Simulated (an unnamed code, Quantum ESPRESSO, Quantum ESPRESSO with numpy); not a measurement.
# ScHO2: Seebeck coefficient, 900 K against n-type doping, fitted and tested on a withheld row

System: ScHO2, 1 Sc, 1 H and 2 O in the cell, space group R-3m. Cell as run: a = 4.840, b = 4.840, c = 4.840 Å, angles 38.5, 38.5, 38.5°, 4 atoms.

Method: DFT PBEsol, scalar-relativistic, plane waves, PseudoDojo norm-conserving pseudopotentials (Quantum ESPRESSO 7.5 and the unnamed code). Semilocal functionals usually give gaps that are too small, and light masses that are too light along with them.

Boltzmann transport in rigid bands with a constant relaxation time, without phonon drag. Mean of the diagonal.

The table, with one value held back:

| n-type doping (cm⁻³) | Seebeck coefficient, 900 K (μV/K) |
| --- | --- |
| 1.000e17 | -1003.7 |
| 1.000e18 | ? |
| 3.000e18 | -710.7 |
| 1.000e19 | -607.0 |
| 3.000e19 | -512.5 |
| 1.000e20 | -409.5 |
| 3.000e20 | -316.8 |
| 1.000e21 | -219.6 |

Q: What Seebeck coefficient, 900 K should the row at n-type doping = 1.000e18 cm⁻³ hold? Fit a suitable law to the other rows.

**Law.** For a non-degenerate semiconductor the Seebeck coefficient moves by (k/e) ln 10 = 198 μV/K for each decade of carriers, a straight line in log10 n. Only rows with |S| over 200 μV/K (a picked bound, near the onset of degeneracy) and past any maximum of |S| are used. In symbols, S = c0 + c1 log10 n, with Seebeck coefficient, 900 K in μV/K.

**Fit.** Least squares on 7 rows: the means are 19.3473 for log10 n and -539.971 for the value; the sums about the means are Sxx = 10.8383 and Sxy = 2130.69. So c1 = Sxy/Sxx = 196.588 and c0 = -539.971 − c1 × 19.3473 = -4343.42.

| n-type doping (cm⁻³) | log10 n | computed | fit | computed − fit |
| --- | --- | --- | --- | --- |
| 1.000e17 | 17 | -1003.7 | -1001.42 | -2.28 |
| 3.000e18 | 18.477 | -710.7 | -711.06 | 0.36 |
| 1.000e19 | 19 | -607.0 | -608.25 | 1.25 |
| 3.000e19 | 19.477 | -512.5 | -514.48 | 1.98 |
| 1.000e20 | 20 | -409.5 | -411.66 | 2.16 |
| 3.000e20 | 20.477 | -316.8 | -317.89 | 1.09 |
| 1.000e21 | 21 | -219.6 | -215.07 | -4.53 |

The slope is 197 μV/K a decade, 99 % of the non-degenerate 198.

**Prediction.** At n-type doping = 1.000e18 cm⁻³, log10 n = 18, so the law predicts -804.84 μV/K. The computed value is -805.3 μV/K, 0.46 below the prediction (0.1 % of it). The row lies between fitted rows, so this is an interpolation. The miss is smaller than the rms residual of the fit, 2.30.

Measured cost of this study's runs, whether or not they are used above (Quantum ESPRESSO's pw.x, PBEsol, ScHO2, 4 atoms, cutoff 84 Ry), all on 4 MPI ranks of Arm Neoverse V1, shared host:

| run | k-mesh | dense mesh | runs | wall time |
| --- | --- | --- | --- | --- |
| SCF | 6×6×6 | – | 1 | 19 s |
| cell relaxation | 9×9×9 | – | 1 | 5.8 min |
| SCF | 9×9×9 | – | 1 | 67 s |
| states at fixed density | 12×12×12 | 12×12×12 | 1 | 69 s |
| bands at fixed density | – | – | 4 | 7.7 to 55 s each |

Each time is that of one step. Some steps read the files of earlier runs, which need not all be listed here.

[Hosts, paths, dates, database ids (printed as entryN), source tags and the programs' standing remarks are cut or masked in the printed files.]
